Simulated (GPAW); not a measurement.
# KCl (Sylvite): changed settings of a GW run in GPAW

Aim: change inputs of a GW run on KCl (Sylvite) and see what moves.

Method: PBE and many-body steps on it, plane waves, in GPAW 26.7.0.

This is a report of a sequence of runs, with most program output left out.

## (1) Set-up

The structure is cubic, space group Fm-3m (No. 225). The conventional cell has a = 6.293 Å, b = 6.293 Å, c = 6.293 Å, α = 90.00°, β = 90.00°, γ = 90.00°. Nearest to K lie 6 Cl at 3.15 Å. Nearest to Cl lie 6 K at 3.15 Å. Farther neighbours and most contacts between anions are not listed.

Coordinates:

```cif
data_structure
_symmetry_space_group_name_H-M 'Fm-3m'
_symmetry_Int_Tables_number 225
_cell_length_a 6.2929
_cell_length_b 6.2929
_cell_length_c 6.2929
_cell_angle_alpha 90.000
_cell_angle_beta 90.000
_cell_angle_gamma 90.000
_cell_volume 249.21
loop_
_atom_site_label
_atom_site_type_symbol
_atom_site_symmetry_multiplicity
_atom_site_Wyckoff_symbol
_atom_site_fract_x
_atom_site_fract_y
_atom_site_fract_z
_atom_site_occupancy
K1 K 4 a 0.00000 0.00000 0.00000 1
Cl1 Cl 4 b 0.50000 0.00000 0.00000 1
```

The cell and positions come from the Crystallography Open Database and are kept as given unless a step says otherwise.

## (2) Base

This step: GPAW 26.7.0; G0W0 on PBE, plane waves, PAW.

G0W0 replaces the xc potential by the self-energy, built once from these orbitals. Only a window of levels is corrected, while the sums run over the empty bands that the input names.

The input, run.py:

```python
import json
import numpy as np
from gpaw.mpi import world
from gpaw.response.g0w0 import G0W0

gw = G0W0('full.gpw',
    filename='gw',
    kpts=[0],
    bands=(6, 10),
    ecut=60,
    nbands=65,
    integrate_gamma='WS',
    ppa=True)
gw.calculate()
res = {mode: {k: v for k, v in r.items() if k != 'sigma_eskwn'}
       for mode, r in gw.all_results.items()}

if world.rank == 0:
    with open('result.json', 'w') as f:
        json.dump(res, f, default=lambda x: x.tolist())
```

The run is started by

```bash
> mpirun -n 4 gpaw python run.py
```

The job ended after 14 s (4 MPI ranks of Arm Neoverse V1, shared host; peak memory 1.1 GiB; 57 s of CPU time).

Numbers from this step:

```yaml
g0w0_gap_on_the_points_computed: 7.702 eV
least_direct_g0w0_gap_on_the_computed_points: 7.702 eV
z_at_the_valence_top: 0.8232
z_at_the_conduction_bottom: 0.8816
starting_gap_on_the_mesh: 5.194 eV
k_of_the_valence_top: 0, 0, 0
k_of_the_conduction_bottom: 0, 0, 0
```

The gap on the mesh goes from 5.19 eV to 7.70 eV, a correction of +2.51 eV.

## (3) Fit frequency of the plasmon pole

Changes to run.py since step 2:

```diff
@@ -9,6 +9,7 @@
     bands=(6, 10),
-    ecut=60,
-    nbands=65,
+    ecut=80,
+    nbands=101,
     integrate_gamma='WS',
-    ppa=True)
+    ppa=True,
+    E0=10.0)
 gw.calculate()
```

The run is started by

```bash
> mpirun -n 4 gpaw python run.py
```

Wall time 21 s (4 MPI ranks); peak memory 1.1 GiB.

Numbers from this step:

| Item | Value |
| --- | --- |
| G0W0 gap on the points computed | 7.777 eV |
| least direct G0W0 gap on the computed points | 7.777 eV |
| Z at the valence top | 0.8050 |
| Z at the conduction bottom | 0.8661 |
| starting gap on the mesh | 5.194 eV |
| k of the valence top | 0, 0, 0 |
| k of the conduction bottom | 0, 0, 0 |

Against G0W0 in GPAW (4×4×4 mesh, 65 bands, screening to 60 eV, Godby-Needs plasmon pole), the gap moves by +0.075 eV.

## (4) Response cutoff of 2 eV

Changes to run.py since step 3:

```diff
@@ -9,7 +9,6 @@
     bands=(6, 10),
-    ecut=80,
-    nbands=101,
+    ecut=2,
+    nbands=28,
     integrate_gamma='WS',
-    ppa=True,
-    E0=10.0)
+    ppa=True)
 gw.calculate()
```

The run is started by

```bash
> mpirun -n 4 gpaw python run.py
```

Wall time 15 s (4 MPI ranks); peak memory 0.93 GiB.

The run stopped with an error after 15 s.

The program's words: ValueError: zero-size array to reduction operation maximum which has no identity

The fault put into this input: response cutoff of 2 eV.

## (5) Side by side

Times are wall times on 4 MPI ranks of Arm Neoverse V1, shared host, good to a factor of about two.

```
                              run   mesh  bands  screening cutoff (eV)  DFT gap (eV)  gap on the mesh (eV)  direct (eV)  time
                             base  4×4×4     65                     60         5.194                 7.702        7.702  14 s
fit frequency of the plasmon pole  4×4×4    101                     80         5.194                 7.777        7.777  21 s
```

## (6) What came out

- base: 7.702 eV
- fit frequency of the plasmon pole: 7.777 eV
- known limits: not at the basis limit

In words: Fit frequency of the plasmon pole: +0.075 eV against base (keys changed: ecut_chi, nbands and E0; the shift is their joint effect). Bands and cutoff are finite, so the gap is not at the basis limit. The miss can reach some tenths of an eV and take either sign; the mesh is an error of its own. These stock PAW sets were not made for GW. In the G0W0 runs levels were corrected at 1 k point alone, so a gap called «on the mesh» is the least over those, and an edge elsewhere would be missed.

[Paths, hosts, dates, memory and timing lines, banners, echoed tables and standing remarks are left out of the program output.]

[Logs are printed without paths, hosts, clocks, repeated set-up lines and the standing remarks that a program may print on its own settings, such as how far it seeks lower states.]

[Runs of the session that timed out or met a known fault of the program may be left out.]

[Hosts, paths, dates, database ids (printed as entryN), source tags and the programs' standing remarks are cut or masked in the printed files.]
